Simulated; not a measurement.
## Magnetic state of Mn3CuN from several starts: cost of one run

LDA; plane-wave spin-polarised DFT, collinear, default PAW files, self-consistent single point. The cell holds 10 atoms.

This order needs a doubled cell of 10 atoms.

File input.yaml:

```yaml
crystal:
  lattice:
    - [3.828847, 0.0, 0.0]
    - [0.0, 3.828847, 0.0]
    - [0.0, 0.0, 7.657694]
  atoms:
    - { symbol: Mn, position: [0.0, 0.5, 0.25], spin: 3.5 }
    - { symbol: Mn, position: [0.0, 0.5, 0.75], spin: -3.5 }
    - { symbol: Mn, position: [0.5, 0.5, 0.0], spin: 3.5 }
    - { symbol: Mn, position: [0.5, 0.5, 0.5], spin: -3.5 }
    - { symbol: Mn, position: [0.5, 0.0, 0.25], spin: 3.5 }
    - { symbol: Mn, position: [0.5, 0.0, 0.75], spin: -3.5 }
    - { symbol: Cu, position: [0.0, 0.0, 0.0] }
    - { symbol: Cu, position: [0.0, 0.0, 0.5] }
    - { symbol: "N", position: [0.5, 0.5, 0.25] }
    - { symbol: "N", position: [0.5, 0.5, 0.75] }
magnetization:
  spin_polarized: true
kpoints:
  mp_grid: { grid: [10, 10, 5] }
hamiltonian:
  xc: lda
scf:
  occupations: { method: fermi_dirac, width: 0.15 }
checkpoint:
  write: ground.run
  compress: false
  write_wavefunctions: false
  write_every: 100000
```

Started as:

```sh
$ dft run input.yaml --threads 4 --pin off --max-ram 8192MiB --backend cpu --events-out ev --progress --plain --runs-dir out
```

The cutoff in use is 420 eV. For reference, a run of the same kind (5 atoms, 126 k-points, 49 bands, 1,045 plane waves and two spins; 16 SCF cycles) took 14 s and 0.85 GiB on the same hardware.

In doubt: warnings of the run leave room for a lower electronic state (in some of the runs), so energies may not be the lowest and differences between runs may mislead.

What time and memory should one allow on 4 threads of AMD EPYC 7B13 (Zen 3), shared host?

A cutoff of 420 eV is a sphere of radius 10.5 Å⁻¹, so a cell of 112 Å³ holds about V·G³/6π² = 2,194 plane waves. Symmetry cuts the 10×10×5 mesh from 500 to 63 points. The run has 63 k-points, 97 bands, 2,153 plane waves and two spins. Taking the work of a cycle as k-points × spins × bands × plane waves, that is 2 times the reference, or 29 s at the reference's 16 cycles. The run needed 17 SCF cycles, which makes it about 31 s. One copy of the wavefunctions takes 0.39 GiB at 16 bytes a coefficient, against 0.19 GiB in the reference; grids, projectors and work arrays come on top. Measured: about 37 s, with a peak of 1.2 GiB. The estimate holds within 25 %.

[Logs and program files are shortened in this print: banners, set-up blocks, solver, clock and traceback lines can be left out without a mark of their own.]

[Logs are printed without paths, hosts, clocks, repeated set-up lines and the standing remarks that a program may print on its own settings, such as how far it seeks lower states.]

[Hosts, paths, dates, database ids (printed as entryN), source tags and the programs' standing remarks are cut or masked in the printed files.]

[Where a cell is said to come from a database of computed structures, the database is the Materials Project.]
